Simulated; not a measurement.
# Angle-resolved view of the (001) face of MoSi2 (12-atom slab), part 3 of 4

How far below the vacuum do the levels of the (001) face of MoSi2 (12-atom slab) lie, and where along the normal do they sit?

DFT, PBE, plane-wave PAW, scalar-relativistic; PAW set soft_1.

So far, work function, upper face (eV): step 3 (relaxation) 4.49.

### 4. Bands by layer (continued)

This run's widths, added to any smearing of the DOS itself: Gaussian 0.6 eV, Lorentzian 0.2 eV. Table of intensity by binding energy, zero at the Fermi level; values in % of the maximum within 13 eV:

| binding energy (eV) | 21.2 eV | 40.8 eV | 900 eV | 1486.7 eV | 5950 eV |
| --- | --- | --- | --- | --- | --- |
| -1 | 1.56 | 1.66 | 1.57 | 1.58 | 1.70 |
| 0 | 24.7 | 27.1 | 24.1 | 24.2 | 24.6 |
| 1 | 39.9 | 41.3 | 40.1 | 40.4 | 42.5 |
| 2 | 96.4 | 97.0 | 96.2 | 96.1 | 95.3 |
| 3 | 57.1 | 58.6 | 58.8 | 59.3 | 65.5 |
| 4 | 31.0 | 35.1 | 34.7 | 35.2 | 45.2 |
| 5 | 19.0 | 21.6 | 23.5 | 24.4 | 36.4 |
| 6 | 11.4 | 12.7 | 15.5 | 16.4 | 26.6 |
| 7 | 10.9 | 13.0 | 17.2 | 19.2 | 37.2 |
| 8 | 9.91 | 12.8 | 18.7 | 21.6 | 47.8 |
| 9 | 10.9 | 14.8 | 23.8 | 28.2 | 68.2 |
| 10 | 4.17 | 6.22 | 12.3 | 15.0 | 41.3 |
| 11 | 1.51 | 2.98 | 7.45 | 9.42 | 28.3 |
| 12 | - | 1.81 | 5.50 | 7.23 | 24.5 |
| 13 | - | 0.609 | 1.97 | 2.65 | 9.63 |
| 14 | - | 0.162 | 0.284 | 0.344 | 0.937 |

Maxima picked by a test of local sharpness, so broad peaks and shoulders can be missing; peaks within 0.45 eV of a curve's cut are left out. Valence peaks, by row:

| photon energy (eV) | binding energy (eV) | height (% of the maximum within 13 eV) | main shell | its share (%) |
| --- | --- | --- | --- | --- |
| 21.2 | 8.85 | 11.19 | Mo 4d | 87.43 |
| 21.2 | 2.15 | 100 | Mo 4d | 97.62 |
| 21.2 | 0.5 | 46.32 | Mo 4d | 98.23 |
| 40.8 | 8.9 | 15.04 | Mo 4d | 63.48 |
| 40.8 | 7.6 | 14.68 | Mo 4d | 71.03 |
| 40.8 | 2.15 | 100 | Mo 4d | 93.79 |
| 40.8 | 0.5 | 49.81 | Mo 4d | 93.77 |
| 900 | 8.9 | 24.17 | Si 3s | 55.64 |
| 900 | 7.7 | 20.02 | Mo 4d | 46.27 |
| 900 | 2.15 | 100 | Mo 4d | 89.47 |
| 900 | 0.5 | 45.6 | Mo 4d | 90.26 |
| 1487 | 8.9 | 28.63 | Si 3s | 62.5 |
| 1487 | 7.7 | 22.85 | Si 3s | 53.01 |
| 1487 | 2.15 | 100 | Mo 4d | 89.38 |
| 1487 | 0.5 | 45.87 | Mo 4d | 89.32 |
| 5950 | 8.9 | 68.76 | Si 3s | 80.84 |
| 5950 | 7.8 | 48.97 | Si 3s | 77.26 |
| 5950 | 2.2 | 100 | Mo 4d | 78.46 |
| 5950 | 0.55 | 47.73 | Mo 4d | 75.01 |

From the Fermi level. Planar mean, electrostatic potential against z:

| z (Å) | planar mean, electrostatic potential (eV) |
| --- | --- |
| 0 | 4.47 |
| 1 | 4.47 |
| 2 | 4.47 |
| 3 | 4.47 |
| 4 | 4.46 |
| 5 | 4.46 |
| 6 | 4.32 |
| 7 | 2.27 |
| 8 | -7.46 |
| 9 | -14.3 |
| 10 | -10.9 |
| 11 | -8.25 |
| 12 | -8.15 |
| 13 | -14.5 |
| 14 | -10.1 |
| 15 | -8.31 |
| 16 | -8.34 |
| 17 | -15.1 |
| 18 | -9.69 |
| 19 | -8.15 |
| 20 | -8.58 |
| 21 | -15.8 |
| 22 | -9.93 |
| 23 | -2.04 |
| 24 | 4.01 |
| 25 | 4.44 |
| 26 | 4.46 |
| 27 | 4.47 |
| 28 | 4.47 |
| 29 | 4.47 |
| 30 | 4.47 |

Shapes are the site's partial DOS without matrix elements, which overweights lines from ligand s bands. The intensity by emission energy less the core level's binding energy, zero at the Fermi level; read off at these points; values in % of the unpolarised maximum:

| emission energy less the core level's binding energy (eV) | Si K-beta | Si K-beta, E along x | Si K-beta, E along y | Si K-beta, E along z | Si L2,3 | Mo L-beta2 |
| --- | --- | --- | --- | --- | --- | --- |
| -14.50 | 0.582 | 0.571 | 0.571 | 0.602 | 0.0448 | 1.53 |
| -14.00 | 0.732 | 0.717 | 0.717 | 0.763 | 0.0703 | 1.74 |
| -13.50 | 1.05 | 1.01 | 1.01 | 1.12 | 0.921 | 2.00 |
| -13.00 | 1.93 | 1.84 | 1.84 | 2.10 | 8.86 | 2.36 |
| -12.50 | 3.69 | 3.59 | 3.59 | 3.90 | 19.3 | 2.84 |
| -12.00 | 6.14 | 6.11 | 6.11 | 6.21 | 29.0 | 3.51 |
| -11.50 | 8.55 | 9.07 | 9.07 | 7.52 | 34.5 | 4.41 |
| -11.00 | 10.4 | 11.6 | 11.6 | 8.03 | 34.2 | 5.62 |
| -10.50 | 12.9 | 14.1 | 14.1 | 10.5 | 41.2 | 7.23 |
| -10.00 | 15.9 | 15.8 | 15.8 | 16.2 | 50.7 | 9.39 |
| -9.50 | 19.4 | 17.8 | 17.8 | 22.5 | 73.9 | 12.0 |
| -9.00 | 21.1 | 17.2 | 17.2 | 28.9 | 96.9 | 14.6 |
| -8.50 | 21.0 | 15.9 | 15.9 | 31.1 | 79.5 | 16.3 |
| -8.00 | 21.3 | 16.9 | 16.9 | 30.1 | 58.3 | 17.8 |
| -7.50 | 22.7 | 19.8 | 19.8 | 28.5 | 57.2 | 19.3 |
| -7.00 | 23.7 | 21.8 | 21.8 | 27.5 | 45.9 | 20.7 |
| -6.50 | 24.8 | 25.3 | 25.3 | 23.6 | 20.0 | 22.6 |
| -6.00 | 38.3 | 39.5 | 39.5 | 36.0 | 19.3 | 26.0 |
| -5.50 | 47.3 | 46.3 | 46.3 | 49.5 | 24.8 | 31.0 |
| -5.00 | 49.2 | 48.4 | 48.4 | 50.8 | 25.5 | 37.5 |
| -4.50 | 56.2 | 56.6 | 56.6 | 55.4 | 28.1 | 45.8 |
| -4.00 | 62.3 | 66.0 | 66.0 | 55.0 | 20.7 | 56.0 |
| -3.50 | 61.8 | 67.3 | 67.3 | 50.7 | 21.6 | 69.0 |
| -3.00 | 69.5 | 73.6 | 73.6 | 61.3 | 21.8 | 84.1 |
| -2.50 | 90.4 | 94.1 | 94.1 | 83.0 | 23.5 | 97.1 |
| -2.28 | 98.7 | 104 | 104 | 88.1 | 22.7 | 99.7 |
| -2.17 | 99.9 | 106 | 106 | 87.5 | 21.4 | 99.9 |
| -2.00 | 96.7 | 104 | 104 | 82.3 | 18.7 | 98.7 |
| -1.50 | 61.6 | 65.5 | 65.5 | 53.7 | 12.0 | 86.7 |
| -1.00 | 36.0 | 33.2 | 33.2 | 41.4 | 14.2 | 71.9 |
| -0.50 | 29.3 | 20.4 | 20.4 | 46.8 | 17.3 | 58.7 |
| 0.00 | 17.0 | 10.7 | 10.7 | 28.8 | 6.03 | 43.4 |
| 0.50 | 6.17 | 4.64 | 4.64 | 8.98 | 0.188 | 28.6 |
| 1.00 | 3.22 | 2.76 | 2.76 | 4.09 | 0.0402 | 18.8 |

Sums over each group's atoms; left-over states aren't shared out by site. Site centres, by row:

| group | element | shell | occupied states | centre of occupied part (eV) | centre up to the window's top (eV) |
| --- | --- | --- | --- | --- | --- |
| layer 1 | Si | 3s | 1.449 | -6.708 | -6.085 |
| layer 1 | Si | 3p | 2.364 | -3.226 | -1.639 |
| layer 2 | Mo | 5s | 0.4805 | -7.902 | -6.983 |
| layer 2 | Mo | 4d | 5.671 | -2.991 | -1.674 |
| layer 3 | Si | 3s | 1.167 | -8.068 | -6.359 |
| layer 3 | Si | 3p | 2.552 | -4.704 | -3.581 |
| middle | Si | 3s | 2.378 | -7.955 | -6.12 |
| middle | Si | 3p | 5.133 | -4.618 | -3.629 |
| other layers | Si | 3s | 4.983 | -7.633 | -6.224 |
| other layers | Si | 3p | 10.02 | -4.32 | -3.047 |
| other layers | Mo | 5s | 1.437 | -7.927 | -7.143 |
| other layers | Mo | 4d | 17.03 | -3.06 | -1.736 |

Shapes are the site's partial DOS without matrix elements, which overweights lines from ligand s bands. Emission peaks, by row:

| line | energy (eV) | height (%) |
| --- | --- | --- |
| Si K-beta | -8.8 | 21.36 |
| Si K-beta | -3.95 | 62.41 |
| Si K-beta | -2.15 | 100 |
| Si K-beta, E along x | -9.35 | 17.97 |
| Si K-beta, E along x | -2.15 | 106.4 |
| Si K-beta, E along y | -9.35 | 17.97 |
| Si K-beta, E along y | -2.15 | 106.4 |
| Si K-beta, E along z | -8.65 | 31.36 |
| Si K-beta, E along z | -4.25 | 56.43 |
| Si K-beta, E along z | -2.25 | 88.26 |
| Si K-beta, E along z | -0.5 | 46.96 |
| Si L2,3 | -11.3 | 35.36 |
| Si L2,3 | -8.85 | 100 |
| Si L2,3 | -7.75 | 67.2 |
| Si L2,3 | -5.65 | 26.17 |
| Si L2,3 | -4.65 | 29.06 |
| Si L2,3 | -3.25 | 22.57 |
| Si L2,3 | -2.45 | 23.65 |
| Si L2,3 | -0.6 | 17.64 |
| Mo L-beta2 | -2.2 | 100 |

Broadened DOS, unweighted empty DOS against E, zero at the Fermi level; read off at these points:

| E (eV) | broadened DOS, unweighted empty DOS (states/eV/cell) |
| --- | --- |
| -0.93 | 4.4e-4 |
| -0.82 | 0.00187 |
| -0.62 | 0.0221 |
| -0.53 | 0.0620 |
| -0.33 | 0.331 |
| -0.23 | 0.636 |
| -0.03 | 1.68 |
| 0.07 | 2.34 |
| 0.28 | 3.52 |
| 0.38 | 3.86 |
| 0.57 | 3.94 |
| 0.68 | 3.77 |
| 0.88 | 3.50 |
| 0.97 | 3.58 |
| 1.18 | 4.24 |
| 1.27 | 4.72 |
| 1.48 | 5.73 |
| 1.57 | 6.21 |
| 1.77 | 7.12 |
| 1.88 | 7.59 |
| 2.08 | 8.53 |
| 2.17 | 8.87 |

Recipe: projected DOS times atomic cross section and asymmetry factor (unpolarised light, 90° from the beam), occupied states only, Fermi edge at 20 K, a Lorentzian width of 0.2 eV growing by 0 eV per eV of binding energy, and a resolution of 0.6 eV. Each atom is damped by exp[−depth/(λ cos θ)], θ = 30° from the normal, λ from the universal curve. Curves are cut 10 eV under the photon energy, above any shell that the free atom's threshold puts out of reach, or at the lower edge of the window: 11.2 eV at 21.2 eV, 15 eV at 40.8 eV, 15 eV at 900 eV, 15 eV at 1486.7 eV and 15 eV at 5950 eV. A star in tables and legends marks shells that hold the states left over by the projection (1.5 % of the filled ones), a stand-in for orbitals that the files don't project on. Matrix elements of the solid and inelastic losses aren't modelled, nor non-dipole terms, which matter above 3 keV.

Share of each shell in the spectrum's area (%), by photon energy:

| shell | 21.2 eV | 40.8 eV | 900 eV | 1486.7 eV | 5950 eV |
| --- | --- | --- | --- | --- | --- |
| Si 3s | 1.4 | 6.2 | 17.7 | 22.4 | 46.9 |
| Si 3p | 2.7 | 6.9 | 7.9 | 6.2 | 3.2 |
| Mo 5s | 0.0 | 0.2 | 1.1 | 1.7 | 8.0 |
| Mo 4d | 95.8 | 86.7 | 73.1 | 69.3 | 41.0 |

Regions along c: top from 20.5 to 26.3 Å, middle from 13.3 to 17.1 Å.

States with weight above 0.08 nearest the zero at M of the zone, within the window kept, -8.0 to 2.6 eV (levels that the program groups as degenerate share a row):

| E (eV) | weight, total | weight, top | weight, middle |
| --- | --- | --- | --- |
| -3.54 | 2.00 | 0.13 | 0.81 |
| -3.53 | 2.00 | 0.87 | 0.04 |
| -2.47 | 2.00 | 0.23 | 0.85 |
| -1.79 | 2.00 | 0.32 | 0.20 |
| -1.58 | 2.00 | 0.69 | 0.10 |
| -1.22 | 2.00 | 0.16 | 0.77 |
| 0.49 | 2.00 | 0.49 | 0.41 |
| 2.04 | 2.00 | 0.34 | 0.50 |
| 2.44 | 2.00 | 0.96 | 0.00 |
| 2.47 | 2.00 | 0.00 | 0.77 |

States with weight above 0.08 nearest the zero at Γ of the zone, within the window kept, -8.0 to 2.6 eV (levels that the program groups as degenerate share a row):

| E (eV) | weight, total | weight, top | weight, middle |
| --- | --- | --- | --- |
| -1.38 | 2.00 | 0.39 | 0.57 |
| -0.57 | 2.00 | 0.42 | 0.47 |
| 0.44 | 2.00 | 0.41 | 0.43 |
| 0.49 | 1.00 | 0.42 | 0.04 |
| 0.50 | 1.00 | 0.45 | 0.01 |
| 0.61 | 1.00 | 0.05 | 0.37 |
| 0.67 | 1.00 | 0.02 | 0.38 |
| 1.05 | 1.00 | 0.34 | 0.03 |
| 1.15 | 1.00 | 0.37 | 0.04 |
| 1.44 | 2.00 | 0.42 | 0.41 |

States with weight above 0.08 nearest the zero at X of the zone, within the window kept, -8.0 to 2.6 eV (levels that the program groups as degenerate share a row):

| E (eV) | weight, total | weight, top | weight, middle |
| --- | --- | --- | --- |
| -3.07 | 2.00 | 0.24 | 0.54 |
| -2.49 | 2.00 | 0.84 | 0.01 |
| -2.41 | 2.00 | 0.10 | 0.81 |
| -2.32 | 2.00 | 0.01 | 0.85 |
| -1.79 | 2.00 | 0.86 | 0.00 |
| -0.47 | 2.00 | 0.06 | 0.91 |
| -0.24 | 2.00 | 0.66 | 0.08 |
| -0.17 | 2.00 | 0.84 | 0.04 |
| 2.22 | 2.00 | 0.30 | 0.55 |
| 2.39 | 2.00 | 0.62 | 0.26 |

The largest force component on a free atom is 0.044 eV/Å, a little over the usual target of 0.03 eV/Å. At the Fermi level the DOS is 2.72 states/eV a cell, and on the broadened curves Mo 4d holds 58 % of the total there.

### 5. Z+1 stand-in on atom 1

System of this step: Si31Mo16P. The cell holds 48 atoms: 1 P, 31 Si and 16 Mo. Its edges and angles: a = 6.400 Å, b = 6.400 Å, c = 30.417 Å, α = 90.0°, β = 90.0°, γ = 90.0°. It derives from Si2Mo. Regions: L1, 4 atoms (1 P and 3 Si); L2, 4 atoms (4 Mo); L3, 4 atoms (4 Si); mid, 8 atoms (8 Si); rest, 28 atoms (16 Si and 12 Mo). Vacuum lies along c.

An atom with a screened core hole acts much like the next element, so total energies with that element on different sites give core-level shifts. The cell is repeated 2×2×1 to part the stand-in from its images.

File input.yaml:

```yaml
crystal:
  lattice:
    - [6.4, 0.0, 0.0]
    - [0.0, 6.4, 0.0]
    - [0.0, 0.0, 30.417074]
  atoms:
    - { symbol: P, position: [0.25, 0.25, 0.7341751523] }
    - { symbol: Si, position: [0.25, 0.75, 0.7341751523] }
    - { symbol: Si, position: [0.75, 0.25, 0.7341751523] }
    - { symbol: Si, position: [0.75, 0.75, 0.7341751523] }
    - { symbol: Mo, position: [0.5, 0.5, 0.6934121933] }
    - { symbol: Mo, position: [0.5, 1.0, 0.6934121933] }
    - { symbol: Mo, position: [1.0, 0.5, 0.6934121933] }
    - { symbol: Mo, position: [1.0, 1.0, 0.6934121933] }
    - { symbol: Si, position: [0.25, 0.25, 0.6512594701] }
    - { symbol: Si, position: [0.25, 0.75, 0.6512594701] }
    - { symbol: Si, position: [0.75, 0.25, 0.6512594701] }
    - { symbol: Si, position: [0.75, 0.75, 0.6512594701] }
    - { symbol: Si, position: [0.5, 0.5, 0.6080307642] }
    - { symbol: Si, position: [0.5, 1.0, 0.6080307642] }
    - { symbol: Si, position: [1.0, 0.5, 0.6080307642] }
    - { symbol: Si, position: [1.0, 1.0, 0.6080307642] }
    - { symbol: Mo, position: [0.25, 0.25, 0.564610094] }
    - { symbol: Mo, position: [0.25, 0.75, 0.564610094] }
    - { symbol: Mo, position: [0.75, 0.25, 0.564610094] }
    - { symbol: Mo, position: [0.75, 0.75, 0.564610094] }
    - { symbol: Si, position: [0.5, 0.5, 0.521450551] }
    - { symbol: Si, position: [0.5, 1.0, 0.521450551] }
    - { symbol: Si, position: [1.0, 0.5, 0.521450551] }
    - { symbol: Si, position: [1.0, 1.0, 0.521450551] }
    - { symbol: Si, position: [0.25, 0.25, 0.478549449] }
    - { symbol: Si, position: [0.25, 0.75, 0.478549449] }
    - { symbol: Si, position: [0.75, 0.25, 0.478549449] }
    - { symbol: Si, position: [0.75, 0.75, 0.478549449] }
    - { symbol: Mo, position: [0.5, 0.5, 0.435389906] }
    - { symbol: Mo, position: [0.5, 1.0, 0.435389906] }
    - { symbol: Mo, position: [1.0, 0.5, 0.435389906] }
    - { symbol: Mo, position: [1.0, 1.0, 0.435389906] }
    - { symbol: Si, position: [0.25, 0.25, 0.3919692358] }
    - { symbol: Si, position: [0.25, 0.75, 0.3919692358] }
    - { symbol: Si, position: [0.75, 0.25, 0.3919692358] }
    - { symbol: Si, position: [0.75, 0.75, 0.3919692358] }
    - { symbol: Si, position: [0.5, 0.5, 0.3487405299] }
    - { symbol: Si, position: [0.5, 1.0, 0.3487405299] }
    - { symbol: Si, position: [1.0, 0.5, 0.3487405299] }
    - { symbol: Si, position: [1.0, 1.0, 0.3487405299] }
    - { symbol: Mo, position: [0.25, 0.25, 0.3065878067] }
    - { symbol: Mo, position: [0.25, 0.75, 0.3065878067] }
    - { symbol: Mo, position: [0.75, 0.25, 0.3065878067] }
    - { symbol: Mo, position: [0.75, 0.75, 0.3065878067] }
    - { symbol: Si, position: [0.5, 0.5, 0.2658248477] }
    - { symbol: Si, position: [0.5, 1.0, 0.2658248477] }
    - { symbol: Si, position: [1.0, 0.5, 0.2658248477] }
    - { symbol: Si, position: [1.0, 1.0, 0.2658248477] }
kpoints:
  mp_grid: { grid: [6, 6, 1] }
scf:
  occupations: { method: fermi_dirac, width: 0.05 }
  n_extra_bands: 13
hamiltonian:
  xc: pbe
  pseudopotentials: { kind: paw, paw: { folder: soft_1 } }
output:
  forces: true
  write_potential: true
  volumetric_format: []
efield:
  axis: 3
  dipole_correction: true
```

On the command line:

```sh
$ dft run input.yaml --threads 4 --pin off --max-ram 14336MiB --backend cpu --events-out ev --progress --plain --runs-dir out
```

Numbers of over 12 decimals in the logs are rounded to 6 here.

Log:

```text
[...]
Crystal: 48 atoms, lattice volume = 1245.883 Å³
Basis set: ecut = 420 eV, 24321 PW (Γ), exchange–correlation on 90×90×432 points (8 copies of the dense FFT grid, shifted against one another)
Bands: 190, of which v1, the nominal top of the filled ones, is band 177 counted from 1 (176 counted from 0)
Symmetry: 8 space group operations
[...]
k-points: 10 of 36
[...]
SCF iter   1: F=—  HF=-99792.115118 eV  |F-HF|=—  |Δ(HF+E_count)|=         —  Δρ=5.74e-2  dr2=1.05e2  ethr=3.10e-3  p=0.000 e·Å  D=5.22e-10 V/Å  ΔV_dip=-0.00 eV  dr2_dipole=4.15e-1  V_vac-E_F(+/−)=6.71/6.71 eV  ⟨swp⟩=9.6  Hψ=11831  notcnv=0
efield: sawtooth ramp at fractional position 0.9500 (placed from the atoms, in the widest stretch of the axis that holds none; the zero of the levels goes with the place), width 0.1000; the density the first Hamiltonian is built on has a dipole p = 0.000 e·Å; the dipole correction subtracts the counter field D = 5.22e-10 V/Å, which shifts the + side's vacuum level by -0.00 eV against the − side's; the planar-averaged density in the ramp window peaks in size at 3.2e-6 e/Å³
[...]
SCF iter   2: F=—  HF=-99785.838204 eV  |F-HF|=—  |Δ(HF+E_count)|=    6.28e0  Δρ=4.74e-2  dr2=5.93e1  ethr=3.10e-3  p=0.050 e·Å  D=7.32e-3 V/Å  ΔV_dip=-0.22 eV  dr2_dipole=2.78e-2  V_vac-E_F(+/−)=3.61/3.84 eV  ⟨swp⟩=5.2  Hψ=5318  notcnv=0
[...]
SCF iter  14: F=-99775.023311 eV  HF=-99775.023311 eV  |F-HF|=4.16e-8  |Δ(HF+E_count)|=   7.94e-8  Δρ=1.23e-6  dr2=5.92e-8  ethr=2.83e-11  p=-0.014 e·Å  D=-2.00e-3 V/Å  ΔV_dip=0.06 eV  dr2_dipole=3.92e-9  V_vac-E_F(+/−)=4.52/4.46 eV  ⟨swp⟩=11.9  Hψ=15886  notcnv=0
SCF 1 converged in 14 iterations: F = -99775.023311 eV  dr2 = 5.92e-8
[...]
SCF converged after 14 iterations
Free energy (F): -99775.023311 eV
[...]
Internal energy: -99774.918100 eV  (E = F + TS)
E sigma→0 (E₀):  -99774.970705 eV
Entropy (-TS):   -0.105211 eV (-2.192 meV/atom)
Fermi energy:    6.077196 eV
Dipole field:    D = -0.001970 V/Å  (p = -0.013561 e·Å, saw-weighted, corrected)
Work function:   Φ+ = 4.5236 eV   Φ− = 4.4637 eV
Levels:          The Fermi level and band energies are counted from a zero that moves with the ramp; work functions are not
[...]
--- Forces (eV/Å), atoms counted from 1 ---
  atom   1  P     -0.00000000     0.00000000    -0.25105938
  atom   2  Si     0.00000000     0.00000000     0.14862618
  atom   3  Si     0.00000000     0.00000000     0.14862618
  atom   4  Si     0.00000000     0.00000000     0.09422515
  atom   5  Mo    -0.38707947    -0.38707947     0.07367171
  atom   6  Mo    -0.38707947     0.38707947     0.07367171
  atom   7  Mo     0.38707947    -0.38707947     0.07367171
  atom   8  Mo     0.38707947     0.38707947     0.07367171
  atom   9  Si    -0.00000000     0.00000000    -0.05288133
  atom  10  Si    -0.00000000     0.00000000    -0.09901582
  atom  11  Si    -0.00000000     0.00000000    -0.09901582
  atom  12  Si    -0.00000000     0.00000000    -0.20173219
  atom  13  Si    -0.00149885    -0.00149885    -0.10183034
  atom  14  Si    -0.00149885     0.00149885    -0.10183034
  atom  15  Si     0.00149885    -0.00149885    -0.10183034
  atom  16  Si     0.00149885     0.00149885    -0.10183034
  atom  17  Mo     0.00000000     0.00000000     0.07661682
  atom  18  Mo     0.00000000     0.00000000     0.19941528
  atom  19  Mo     0.00000000    -0.00000000     0.19941528
  atom  20  Mo     0.00000000    -0.00000000     0.13821396
  atom  21  Si    -0.00411735    -0.00411735     0.28982914
  atom  22  Si    -0.00411735     0.00411735     0.28982914
  atom  23  Si     0.00411735    -0.00411735     0.28982914
  atom  24  Si     0.00411735     0.00411735     0.28982914
  atom  25  Si    -0.00000000     0.00000000    -0.33967131
  atom  26  Si    -0.00000000    -0.00000000    -0.35540484
  atom  27  Si    -0.00000000    -0.00000000    -0.35540484
  atom  28  Si    -0.00000000     0.00000000    -0.34472170
  atom  29  Mo     0.00090045     0.00090045    -0.02538213
  atom  30  Mo     0.00090045    -0.00090045    -0.02538213
  atom  31  Mo    -0.00090045     0.00090045    -0.02538213
  atom  32  Mo    -0.00090045    -0.00090045    -0.02538213
  atom  33  Si     0.00000000    -0.00000000     0.02093732
  atom  34  Si     0.00000000     0.00000000     0.01940122
  atom  35  Si     0.00000000    -0.00000000     0.01940122
  atom  36  Si     0.00000000     0.00000000     0.01950024
  atom  37  Si    -0.00014550    -0.00014550     0.01654680
  atom  38  Si    -0.00014550     0.00014550     0.01654680
  atom  39  Si     0.00014550    -0.00014550     0.01654680
  atom  40  Si     0.00014550     0.00014550     0.01654680
  atom  41  Mo     0.00000000     0.00000000     0.03202838
  atom  42  Mo     0.00000000     0.00000000     0.03217563
  atom  43  Mo     0.00000000    -0.00000000     0.03217563
  atom  44  Mo     0.00000000     0.00000000     0.02918713
  atom  45  Si    -0.00026764    -0.00026764    -0.03058308
  atom  46  Si    -0.00026764     0.00026764    -0.03058308
  atom  47  Si     0.00026764    -0.00026764    -0.03058308
  atom  48  Si     0.00026764     0.00026764    -0.03058308
  max |Σ_I F_I| component: 4.68e-5 eV/Å
--- Band table (eV; the first three rows and the last of 10) ---
  k-point 0: bands = [... 173 lower, 5.8691, 5.9022, 5.9022, 6.4058, 6.4058, 6.4482, 6.5081, 6.5321, ... 9 higher]
  k-point 1: bands = [... 173 lower, 5.8965, 5.9574, 6.0187, 6.0436, 6.1789, 6.1801, 6.2457, 6.3492, ... 9 higher]
  k-point 2: bands = [... 173 lower, 5.6914, 5.8654, 5.9452, 6.0004, 6.0687, 6.3128, 6.4067, 6.4103, ... 9 higher]
  k-point 9: bands = [... 173 lower, 5.6408, 5.6476, 5.6476, 6.4486, 6.6282, 6.6282, 6.7324, 6.7365, ... 9 higher]
```

The job ended after 4 min (4 threads of Intel Xeon at 2.50GHz (Skylake/Cascade Lake), shared host; peak memory 5.1 GiB).

Numbers from this step:

```yaml
free_energy: -99775.0233 eV
energy_at_zero_smearing: -99774.9707 eV
smearing_term_ts: 0.1052 eV
fermi_energy: 6.077 eV
symmetry_operations: 8
```

(Part 3 of 4 ends here.)

[Logs are printed without paths, hosts, clocks, repeated set-up lines and the standing remarks that a program may print on its own settings, such as how far it seeks lower states.]

[Hosts, paths, dates, database ids (printed as entryN), source tags and the programs' standing remarks are cut or masked in the printed files.]

[Maps of the electrostatic potential energy from the program leave out the sawtooth potential of an applied field or a dipole correction, so their vacuum need not be flat; work functions include it.]
